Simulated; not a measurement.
# SiC (P6_3mc): Si_C (site 1), q = +2

Aim: the structure, spin and electronic states of Si_C (site 1) in SiC (P6_3mc) with charge +2. The model is a cell of 108 host atoms with 1 C taken out and 1 Si put in.

Calculated with an electronic-structure code; plane-wave PAW DFT, r2SCAN; relaxation and single points of a defect supercell at fixed charge in a uniform background.

## 1. The structure

The cell holds 108 atoms: 55 Si and 53 C. Cell: a = 9.236 Å, b = 9.236 Å, c = 15.108 Å, α = 90.0°, β = 90.0°, γ = 120.0°. It derives from SiC (space group P6_3mc). Nearest the centre at fractional (0.556, 0.444, 0.542): Si59 at 0.00 Å, Si89 at 1.89 Å, Si53 at 1.89 Å, Si101 at 1.89 Å, Si51 at 1.89 Å, C23 at 3.08 Å, C47 at 3.08 Å, C11 at 3.08 Å. The cell carries charge +2.

Known beforehand: the electronic dielectric constant, (7.09, 7.09, 7.35), and the static one, (10.43, 10.43, 10.95), computed on the host (DFPT, PBEsol, on the r2SCAN cell), and a cell off the functional's own equilibrium shifts the ionic part.

The cell's shortest repeat is 9.2 Å.

## 2. Geometry, r2SCAN

Random displacements of about 0.05 Å break the site symmetry at the start, so that the relaxation can reach a distorted minimum if there is one. Forces are taken at one point at (¼, ¼, ¼). The cell holds 2 electrons fewer than the neutral one, with a uniform background that keeps it neutral on the whole.

qp2.relax/input.yaml

```yaml
crystal:
  lattice:
    - [9.23599493, 0.0, 0.0]
    - [-4.61799746, 7.99860624, 0.0]
    - [0.0, 0.0, 15.1078644]
  atoms:
    - { symbol: Si, position: [0.11111111, 0.22222222, 0.8329854] }
    - { symbol: Si, position: [0.22222222, 0.11111111, 0.3329854] }
    - { symbol: Si, position: [0.22222222, 0.11111111, 0.66650102] }
[... 1 atom line left out ...]
    - { symbol: Si, position: [0.0, 0.0, 0.49972248] }
[... 3 atom lines left out ...]
    - { symbol: C, position: [0.11111111, 0.22222222, 0.70799668] }
[... 1 atom line left out ...]
    - { symbol: C, position: [0.22222222, 0.11111111, 0.54152848] }
[... 2 atom lines left out ...]
    - { symbol: Si, position: [0.22222222, 0.44444444, 0.3329854] }
    - { symbol: Si, position: [0.22222222, 0.44444444, 0.66650102] }
[... 1 atom line left out ...]
    - { symbol: Si, position: [0.0, 0.33333333, 0.49972248] }
[... 5 atom lines left out ...]
    - { symbol: C, position: [0.22222222, 0.44444444, 0.54152848] }
[... 5 atom lines left out ...]
    - { symbol: Si, position: [0.0, 0.66666667, 0.49972248] }
[... 2 atom lines left out ...]
    - { symbol: C, position: [0.0, 0.66666667, 0.37436694] }
[... 4 atom lines left out ...]
    - { symbol: Si, position: [0.44444444, 0.22222222, 0.8329854] }
    - { symbol: Si, position: [0.55555556, 0.11111111, 0.3329854] }
    - { symbol: Si, position: [0.55555556, 0.11111111, 0.66650102] }
[... 1 atom line left out ...]
    - { symbol: Si, position: [0.33333333, 0.0, 0.49972248] }
[... 2 atom lines left out ...]
    - { symbol: C, position: [0.33333333, 0.0, 0.37436694] }
    - { symbol: C, position: [0.44444444, 0.22222222, 0.70799668] }
[... 1 atom line left out ...]
    - { symbol: C, position: [0.55555556, 0.11111111, 0.54152848] }
[... 1 atom line left out ...]
    - { symbol: Si, position: [0.44444444, 0.55555556, 0.8329854] }
    - { symbol: Si, position: [0.55555556, 0.44444444, 0.3329854] }
    - { symbol: Si, position: [0.55555556, 0.44444444, 0.66650102] }
[... 1 atom line left out ...]
    - { symbol: Si, position: [0.33333333, 0.33333333, 0.49972248] }
[... 2 atom lines left out ...]
    - { symbol: C, position: [0.33333333, 0.33333333, 0.37436694] }
    - { symbol: C, position: [0.44444444, 0.55555556, 0.70799668] }
[... 1 atom line left out ...]
    - { symbol: Si, position: [0.55555556, 0.44444444, 0.54152848] }
[... 2 atom lines left out ...]
    - { symbol: Si, position: [0.55555556, 0.77777778, 0.3329854] }
    - { symbol: Si, position: [0.55555556, 0.77777778, 0.66650102] }
[... 1 atom line left out ...]
    - { symbol: Si, position: [0.33333333, 0.66666667, 0.49972248] }
[... 2 atom lines left out ...]
    - { symbol: C, position: [0.33333333, 0.66666667, 0.37436694] }
[... 2 atom lines left out ...]
    - { symbol: C, position: [0.55555556, 0.77777778, 0.54152848] }
[... 5 atom lines left out ...]
    - { symbol: Si, position: [0.66666667, 0.0, 0.49972248] }
[... 3 atom lines left out ...]
    - { symbol: C, position: [0.77777778, 0.22222222, 0.70799668] }
[... 3 atom lines left out ...]
    - { symbol: Si, position: [0.77777778, 0.55555556, 0.8329854] }
    - { symbol: Si, position: [0.88888889, 0.44444444, 0.3329854] }
    - { symbol: Si, position: [0.88888889, 0.44444444, 0.66650102] }
[... 1 atom line left out ...]
    - { symbol: Si, position: [0.66666667, 0.33333333, 0.49972248] }
[... 2 atom lines left out ...]
    - { symbol: C, position: [0.66666667, 0.33333333, 0.37436694] }
    - { symbol: C, position: [0.77777778, 0.55555556, 0.70799668] }
[... 1 atom line left out ...]
    - { symbol: C, position: [0.88888889, 0.44444444, 0.54152848] }
[... 2 atom lines left out ...]
    - { symbol: Si, position: [0.88888889, 0.77777778, 0.3329854] }
    - { symbol: Si, position: [0.88888889, 0.77777778, 0.66650102] }
[... 1 atom line left out ...]
    - { symbol: Si, position: [0.66666667, 0.66666667, 0.49972248] }
[... 2 atom lines left out ...]
    - { symbol: C, position: [0.66666667, 0.66666667, 0.37436694] }
    - { symbol: C, position: [0.77777778, 0.88888889, 0.70799668] }
[... 1 atom line left out ...]
    - { symbol: C, position: [0.88888889, 0.77777778, 0.54152848] }
    - { symbol: C, position: [0.77777778, 0.88888889, 0.04152848] }
  host:
    repeats: [3, 3, 1]
    atoms:
      - { symbol: Si, position: [0.33333333, 0.66666667, 0.8329854] }
      - { symbol: Si, position: [0.66666667, 0.33333333, 0.3329854] }
      # ... 10 more atoms of the perfect host
total_charge: 2
basis:
  ecutwfc: 500
  xc_grid: 2
hamiltonian:
  xc: r2scan
  pseudopotentials: { kind: paw, paw: { folder: soft_1 } }
kpoints:
  mp_grid: { grid: [1, 1, 1], shift: [0.25, 0.25, 0.25] }
scf:
  occupations: { method: fixed }
  max_iter: 100
output:
  forces: true
  charged_corrections:
    epsilon: [7.09, 7.09, 7.35]
    static_epsilon: [10.43, 10.43, 10.95]
    defect_position: [0.555556, 0.444444, 0.541528]
relax:
  f_tol: 0.02
  max_steps: 80
  random_displacement: { amplitude: 0.05, seed: 5897 }
checkpoint:
  write: "../qp2.relax.run"
  compress: false
  write_wavefunctions: true
  write_every: 100000
```

Launch:

```sh
dft run input.yaml --threads 8 --pin off --max-ram 15073MiB --backend cpu --events-out ev --progress --plain --runs-dir out
```

Numbers of over 12 decimals in the logs are rounded to 6 here.

The log of the run:

```text
[... repeated set-up lines and file paths are left out, and long positions are rounded to six places ...]
Engine: dft, aarch64-unknown-linux-gnu
Pseudopotentials: kind: paw
Pseudopotential: Si, paw, valence charge 4, recommended cutoff 500 eV (meta_gga), soft_1/Si.paw
Pseudopotential: C, paw, valence charge 4, recommended cutoff 500 eV (meta_gga), soft_1/C.paw
Functional definition: r2SCAN
  parameter k0 = 0.174
  parameter k1 = 0.065
  parameter a1 = 4.9479
  exchange = r2scan_x(k0 = k0, k1 = k1, a1 = a1)
  correlation = r2scan_c
Crystal: 108 atoms, lattice volume = 1116.095 Å³
Basis set: ecut = 500 eV, 28399 PW (Γ), exchange–correlation on 144×144×240 points (8 copies of the dense FFT grid, shifted against one another)
Bands: 323, of which v1, the nominal top of the filled ones, is band 215 counted from 1 (214 counted from 0)
Symmetry: 1 space group operations
k-points: 1
Non-local potential: Si, projectors of the file, l = 0: 2, l = 1: 2, l = 2: 1
Non-local potential: C, projectors of the file, l = 0: 2, l = 1: 2, l = 2: 1
PAW form: soft (Blöchl's): semilocal exchange-correlation on the pseudo side does not see the compensation charge
PAW frozen core: Si, regenerated for the run's functional (the file was generated under x = pbe(κ = 0.804, μ = 0.219515), c = pbe(β = 0.066725))
PAW frozen core: C, regenerated for the run's functional (the file was generated under x = pbe(κ = 0.804, μ = 0.219515), c = pbe(β = 0.066725))
PAW one-centre angular grid: Si, 302 points (default); XC on 160 Gauss nodes
PAW one-centre angular grid: C, 302 points (default); XC on 219 of its mesh's 2255 points in the sphere
Initial density: superposition of atomic densities (chi_scale 0.1, normalization cell, long waves kept (reshape's long-wave potential 0.27 eV rms))
Initial wavefunctions: pseudopotential atomic-orbital guess
Functional: x = r2scan, c = r2scan; τ floored in thin density (d = 2e-4 eV/Å³)
SCF iter   1: F=—  HF=-48587.762988 eV  |F-HF|=—  |Δ(HF+E_count)|=         —  Δρ=1.32e-1  dr2=2.41e2  dr2_τ=2.64e1  ethr=3.10e-3  ⟨swp⟩=6.0  Hψ=1114  notcnv=0  defer=106
preconditioner: auto → Resta (q_TF=auto, 2.327 Å⁻¹)  ε∞=3.9  [insulator: Δε(μ)=0.173 eV  Ē_g=13.553 eV  n_scr=244 (ndim 8)  ℏωp=23.0 eV  f_vac=0.000  ε∞_Penn≈3.9]
SCF iter   2: F=—  HF=-48527.920402 eV  |F-HF|=—  |Δ(HF+E_count)|=    5.98e1  Δρ=4.94e-2  dr2=2.69e1  dr2_τ=2.65e0  ethr=3.10e-3  ⟨swp⟩=3.0  Hψ=677  notcnv=0  defer=106
SCF iter   3: F=—  HF=-48529.208112 eV  |F-HF|=—  |Δ(HF+E_count)|=    1.29e0  Δρ=1.96e-2  dr2=5.32e0  dr2_τ=1.52e-1  ethr=3.10e-3  ⟨swp⟩=3.0  Hψ=427  notcnv=0  defer=106
SCF iter   4: F=—  HF=-48529.856324 eV  |F-HF|=—  |Δ(HF+E_count)|=   6.48e-1  Δρ=9.82e-3  dr2=5.82e0  dr2_τ=9.90e-2  ethr=1.24e-3  ⟨swp⟩=3.0  Hψ=359  notcnv=0  defer=106
SCF iter   5: F=—  HF=-48529.478029 eV  |F-HF|=—  |Δ(HF+E_count)|=   3.78e-1  Δρ=3.41e-3  dr2=2.99e-1  dr2_τ=1.20e-2  ethr=1.24e-3  ⟨swp⟩=3.0  Hψ=282  notcnv=0  defer=106
SCF iter   6: F=—  HF=-48529.440935 eV  |F-HF|=—  |Δ(HF+E_count)|=   3.71e-2  Δρ=1.64e-3  dr2=4.37e-2  dr2_τ=7.71e-4  ethr=6.96e-5  ⟨swp⟩=3.0  Hψ=446  notcnv=0  defer=106
SCF iter   7: F=—  HF=-48529.437839 eV  |F-HF|=—  |Δ(HF+E_count)|=   3.10e-3  Δρ=6.51e-4  dr2=1.39e-2  dr2_τ=3.00e-4  ethr=1.02e-5  ⟨swp⟩=3.0  Hψ=348  notcnv=0  defer=106
SCF iter   8: F=—  HF=-48529.437285 eV  |F-HF|=—  |Δ(HF+E_count)|=   5.54e-4  Δρ=2.26e-4  dr2=2.68e-3  dr2_τ=7.30e-5  ethr=3.24e-6  ⟨swp⟩=3.0  Hψ=319  notcnv=0  defer=106
SCF iter   9: F=—  HF=-48529.436552 eV  |F-HF|=—  |Δ(HF+E_count)|=   7.33e-4  Δρ=1.17e-4  dr2=2.90e-4  dr2_τ=9.73e-6  ethr=6.23e-7  ⟨swp⟩=2.0  Hψ=485  notcnv=0  defer=106
SCF iter  10: F=—  HF=-48529.436516 eV  |F-HF|=—  |Δ(HF+E_count)|=   3.62e-5  Δρ=3.41e-5  dr2=2.42e-5  dr2_τ=8.77e-7  ethr=6.75e-8  ⟨swp⟩=3.0  Hψ=402  notcnv=0  defer=106
SCF iter  11: F=-48529.436514 eV  HF=-48529.436516 eV  |F-HF|=1.72e-6  |Δ(HF+E_count)|=   3.27e-7  Δρ=1.05e-5  dr2=2.45e-6  dr2_τ=2.13e-7  ethr=2.33e-9  ⟨swp⟩=4.0  Hψ=919  notcnv=0
SCF 1 converged in 11 iterations: F = -48529.436514 eV  dr2 = 2.45e-6
  greatest PAW one-centre occupation: 0.782 electrons in one spin orbital (limit 2), on the Si atom at site 58 (counted from 0), in its partial waves of l = 0
relax step   1: F+E_penalty+E_count = -48529.43651391 eV  Δ(F+E_penalty+E_count) = +0.000e0 eV  max|allowed force component| = 1.233e1 eV/Å  Δτ_max = 0.0000 Å  (11 SCF iters, dr2 threshold 1.00e-5 eV, accepted)
[... the SCF cycles and remarks between the steps are left out from here to the last step ...]
relax step   2: F+E_penalty+E_count = -48536.36873732 eV  Δ(F+E_penalty+E_count) = -6.932e0 eV  max|allowed force component| = 2.912e0 eV/Å  Δτ_max = 0.1949 Å  (10 SCF iters, dr2 threshold 1.00e-4 eV, accepted)
relax step   3: F+E_penalty+E_count = -48538.18702625 eV  Δ(F+E_penalty+E_count) = -1.818e0 eV  max|allowed force component| = 1.336e0 eV/Å  Δτ_max = 0.1955 Å  (10 SCF iters, dr2 threshold 1.00e-4 eV, accepted)
relax step   4: F+E_penalty+E_count = -48537.85668976 eV  Δ(F+E_penalty+E_count) = +3.303e-1 eV  max|allowed force component| = 3.326e0 eV/Å  Δτ_max = 0.2000 Å  (6 SCF iters, dr2 threshold 1.00e-4 eV, rejected (line search))
relax step   5: F+E_penalty+E_count = -48538.34446407 eV  Δ(F+E_penalty+E_count) = -1.574e-1 eV  max|allowed force component| = 5.567e-1 eV/Å  Δτ_max = 0.1000 Å  (10 SCF iters, accepted)
relax step   6: F+E_penalty+E_count = -48538.39152145 eV  Δ(F+E_penalty+E_count) = -4.706e-2 eV  max|allowed force component| = 3.028e-1 eV/Å  Δτ_max = 0.0281 Å  (6 SCF iters, dr2 threshold 5.38e-5 eV, accepted)
relax step   7: F+E_penalty+E_count = -48537.92144753 eV  Δ(F+E_penalty+E_count) = +4.701e-1 eV  max|allowed force component| = 1.357e0 eV/Å  Δτ_max = 0.1500 Å  (6 SCF iters, dr2 threshold 1.59e-5 eV, rejected (line search))
relax step   8: F+E_penalty+E_count = -48538.40856952 eV  Δ(F+E_penalty+E_count) = -1.705e-2 eV  max|allowed force component| = 9.671e-2 eV/Å  Δτ_max = 0.0205 Å  (9 SCF iters, accepted)
relax step   9: F+E_penalty+E_count = -48538.41008358 eV  Δ(F+E_penalty+E_count) = -1.514e-3 eV  max|allowed force component| = 4.405e-2 eV/Å  Δτ_max = 0.0106 Å  (6 SCF iters, dr2 threshold 9.54e-7 eV, accepted)
SCF iter   1: F=—  HF=-48538.410911 eV  |F-HF|=—  |Δ(HF+E_count)|=         —  Δρ=1.78e-4  dr2=3.95e-4  dr2_τ=2.66e-4  ethr=2.66e-6  ⟨swp⟩=5.0  Hψ=487  notcnv=0  defer=106
SCF iter   2: F=—  HF=-48538.410905 eV  |F-HF|=—  |Δ(HF+E_count)|=   6.03e-6  Δρ=9.10e-5  dr2=8.03e-5  dr2_τ=1.54e-6  ethr=9.18e-8  ⟨swp⟩=2.0  Hψ=493  notcnv=0  defer=106
SCF iter   3: F=—  HF=-48538.410440 eV  |F-HF|=—  |Δ(HF+E_count)|=   4.66e-4  Δρ=2.69e-5  dr2=8.81e-6  dr2_τ=6.14e-7  ethr=1.87e-8  ⟨swp⟩=2.0  Hψ=391  notcnv=0  defer=102
SCF iter   4: F=—  HF=-48538.410440 eV  |F-HF|=—  |Δ(HF+E_count)|=   8.67e-8  Δρ=7.34e-6  dr2=5.89e-7  dr2_τ=3.23e-8  ethr=2.05e-9  ⟨swp⟩=2.0  Hψ=396  notcnv=0  defer=102
SCF iter   5: F=—  HF=-48538.410440 eV  |F-HF|=—  |Δ(HF+E_count)|=   1.63e-7  Δρ=3.72e-6  dr2=5.27e-7  dr2_τ=1.22e-8  ethr=2.33e-11  ⟨swp⟩=5.0  Hψ=997  notcnv=0
SCF iter   6: F=-48538.410440 eV  HF=-48538.410440 eV  |F-HF|=7.21e-8  |Δ(HF+E_count)|=   2.62e-8  Δρ=1.54e-6  dr2=9.16e-8  dr2_τ=2.09e-9  ethr=2.33e-11  ⟨swp⟩=3.0  Hψ=997  notcnv=0
SCF 10 converged in 6 iterations: F = -48538.410440 eV  dr2 = 9.16e-8
relax step  10: F+E_penalty+E_count = -48538.41043984 eV  Δ(F+E_penalty+E_count) = -3.563e-4 eV  max|allowed force component| = 9.547e-3 eV/Å  Δτ_max = 0.0030 Å  (6 SCF iters, accepted)
NSCF: frozen V_eff on 1 k-points
the band table was solved once a step of the walk had ended and its energy, with any forces and stress, was formed, with the checks that follow a solve (1683 applications of the Hamiltonian). They found nothing against the state; [...]
iter 1 solved again at ethr=2.15e-11 eV; its pass at ethr=3.10e-3 eV (dr2=9.24e-8 eV) is discarded
SCF iter   1: F=—  HF=-48538.410440 eV  |F-HF|=—  |Δ(HF+E_count)|=         —  Δρ=1.54e-6  dr2=9.21e-8  dr2_τ=2.10e-9  ethr=2.15e-11  ⟨swp⟩=1.0  Hψ=898  notcnv=0
SCF iter   2: F=-48538.410440 eV  HF=-48538.410440 eV  |F-HF|=2.79e-8  |Δ(HF+E_count)|=   1.11e-9  Δρ=1.01e-6  dr2=3.56e-8  dr2_τ=1.37e-9  ethr=2.14e-11  ⟨swp⟩=4.0  Hψ=765  notcnv=0
SCF 11 converged in 2 iterations: F = -48538.410440 eV  dr2 = 3.56e-8
NSCF: frozen V_eff on 1 k-points
the band table was solved once a step of the walk had ended and its energy, with any forces and stress, was formed, with the checks that follow a solve (1038 applications of the Hamiltonian). They found nothing against the state; [...]
SCF converged after 2 iterations
Free energy (F): -48538.410440 eV
Harris-Foulkes:  -48538.410440 eV  (|F-HF|=2.79e-8)
Internal energy: -48538.410440 eV  (E = F + TS)
E sigma→0 (E₀):  -48538.410440 eV
Fermi energy:    9.376751 eV
--- Per-component energies (eV) ---
  E_band       = 1385.397319
  E_kinetic    = 7146.999294
  E_local      = -5101.415805  (includes V_loc(G=0)·N_el)
  E_nonlocal   = 2382.538451
  E_hartree    = 1745.339495
  E_xc         = -5469.973710
  E_vxc        = -6328.931845  (∫ρ·V_xc dr)
  E_paw        = -33890.979728  (= ΣΔE_a)
  E_vpaw       = -498.035989  (= ΣTr[D̂ρ^β])
  E_aug_tail   = 0.000815  (compensation charges beyond the density's cutoff)
  E_vtau       = 293.564941  (kinetic-family band-sum trace: ∫τ·v_τ [+ j·A + Jᵃ·Aᵃ] dr)
  E_ewald      = -15345.402416
  E_core_change = -5.516836  (= ΣΔE_core)
  E_smearing   = -0.000000  (= −TS)
  E_closure    = -0.000000  (closes the sum)
  E_deformation_potential = 36.393836  (in the stress; not in F)
  Σ components = -48538.410440   (vs F -48538.410440, Δ=0.00e0)
--- Forces (eV/Å), atoms counted from 1 ---
  atom   1  Si     0.00135452     0.00015911     0.00081935
  atom   2  Si     0.00032382    -0.00107578    -0.00362797
  [... 8 atoms left out ...]
  atom  11  C      0.00161223     0.00060055     0.00121143
  [... 11 atoms left out ...]
  atom  23  C      0.00206140     0.00213775     0.00090447
  [... 23 atoms left out ...]
  atom  47  C     -0.00024492    -0.00026597     0.00221481
  [... 3 atoms left out ...]
  atom  51  Si    -0.00311578     0.00535627    -0.00770312
  [... 1 atom left out ...]
  atom  53  Si     0.00360324    -0.00415348    -0.00291805
  [... 5 atoms left out ...]
  atom  59  Si    -0.00137075    -0.00159455     0.00653644
  [... 11 atoms left out ...]
  atom  71  C      0.00109027    -0.00444347     0.00051324
  [... 17 atoms left out ...]
  atom  89  Si    -0.00103583     0.00301157    -0.01021778
  [... 11 atoms left out ...]
  atom 101  Si     0.00607401     0.00421995    -0.00136191
  [... 5 atoms left out ...]
  atom 107  C     -0.00180950    -0.00289620    -0.00083117
  [... 1 atom left out ...]
  max |Σ_I F_I| component: 3.32e-2 eV/Å
--- Charged-cell corrections in eV (Makov–Payne, q = +2.000 e, ε = [10.430, 10.430, 10.950]) ---
  F (periodic)     = -48538.410440  (uncorrected; the corrections below are reported, never added to it)
  E_corr1          = +0.666091  (monopole, q²α_M/2ε̄L, of the cell on which ε is isotropic)
  F Makov-Payne    = -48537.744349  (F + E_corr1; no measured alignment; for a localised charge, not one spread in a band: unchecked)
  no potential alignment in this run, which stands beside a crystal: run the host's input off dft write-host-input, and read the two finished runs by dft place-levels (neither reads a slab, a wire or a sheet, whose cell leaves a vacuum)
--- Band table (eV) ---
  k-point 0: bands = ["-6.4383", "-6.0954", "-5.9908", "-5.8886", [... 315 left out ...] "18.1610", "18.1865", "18.2213", "18.2679"]
--- Relaxed structure (10 steps of the walk, 8 accepted, 0 SCFs on fresh bases) ---
  F+E_penalty+E_count = -48538.41043984 eV   max|allowed force component| = 9.547e-3 eV/Å
  atoms:
    - { symbol: Si, position: [0.111433, 0.220602, 0.833666] }
    - { symbol: Si, position: [0.218703, 0.109748, 0.329305] }
    [... 8 atoms left out ...]
    - { symbol: C, position: [0.216764, 0.106064, 0.541828] }
    [... 11 atoms left out ...]
    - { symbol: C, position: [0.218451, 0.446354, 0.541901] }
    [... 23 atoms left out ...]
    - { symbol: C, position: [0.551850, 0.108391, 0.542971] }
    [... 3 atoms left out ...]
    - { symbol: Si, position: [0.560024, 0.439864, 0.688203] }
    [... 1 atom left out ...]
    - { symbol: Si, position: [0.300965, 0.314915, 0.490990] }
    [... 5 atoms left out ...]
    - { symbol: Si, position: [0.550729, 0.449076, 0.545034] }
    [... 11 atoms left out ...]
    - { symbol: C, position: [0.553291, 0.781438, 0.541892] }
    [... 17 atoms left out ...]
    - { symbol: Si, position: [0.684321, 0.314627, 0.493075] }
    [... 11 atoms left out ...]
    - { symbol: Si, position: [0.684559, 0.698868, 0.491210] }
    [... 5 atoms left out ...]
    - { symbol: C, position: [0.893816, 0.783275, 0.541848] }
    [... 1 atom left out ...]
```

Elapsed: 2.9 min, on 8 threads of Arm Neoverse V1, shared host; peak memory 3 GiB.

Relaxation path:

| step | energy less that of the first step (eV) | largest force component (eV/Å) |
| --- | --- | --- |
| 1 | 0.0000 | 12.3268 |
| 2 | -6.9322 | 2.9118 |
| 3 | -8.7505 | 1.3365 |
| 4 | -8.4202 | 3.3258 |
| 5 | -8.9080 | 0.5567 |
| 6 | -8.9550 | 0.3028 |
| 7 | -8.4849 | 1.3565 |
| 8 | -8.9721 | 0.0967 |
| 9 | -8.9736 | 0.0441 |
| 10 | -8.9739 | 0.0095 |

Relaxation steps 4, 7 were tried and not accepted.

The atoms that moved most (Å, from the sites as typed, ahead of the random displacement, the mean shift of all atoms taken out):

| atom | dx | dy | dz | length |
| --- | --- | --- | --- | --- |
| Si51 | 0.064 | -0.035 | 0.329 | 0.337 |
| Si89 | 0.251 | -0.148 | -0.100 | 0.308 |
| Si101 | 0.018 | 0.259 | -0.128 | 0.290 |
| Si53 | -0.213 | -0.146 | -0.131 | 0.289 |
| C93 | 0.063 | 0.022 | 0.084 | 0.107 |
| C45 | 0.013 | -0.064 | 0.083 | 0.106 |
| C104 | -0.014 | 0.063 | -0.076 | 0.100 |
| C56 | -0.060 | -0.016 | -0.077 | 0.099 |

The largest force component ends at 0.0095 eV/Å, within the tolerance of 0.02 eV/Å. The energy fell by 8.97 eV, counted from the randomly displaced start.

Neighbours of Si59 at the end:

| atom | distance (Å) |
| --- | --- |
| Si101 | 2.159 |
| Si53 | 2.160 |
| Si51 | 2.168 |
| Si89 | 2.283 |
| C57 | 3.025 |
| C23 | 3.057 |
| C71 | 3.058 |
| C11 | 3.127 |
| C107 | 3.129 |
| C95 | 3.147 |
| C47 | 3.152 |
| C45 | 3.165 |
| C93 | 3.165 |
| C92 | 3.186 |

(Part 1 of 2 ends here.)

[Logs are printed without paths, hosts, clocks, repeated set-up lines and the standing remarks that a program may print on its own settings, such as how far it seeks lower states.]

[Hosts, paths, dates, database ids (printed as entryN), source tags and the programs' standing remarks are cut or masked in the printed files.]

[A defect's name tells the site on which it was built; relaxed atoms can leave that site.]

[For some hosts the program warned that the k-mesh of the response run may be too coarse for force constants and the static dielectric constant; such warnings are not shown here.]
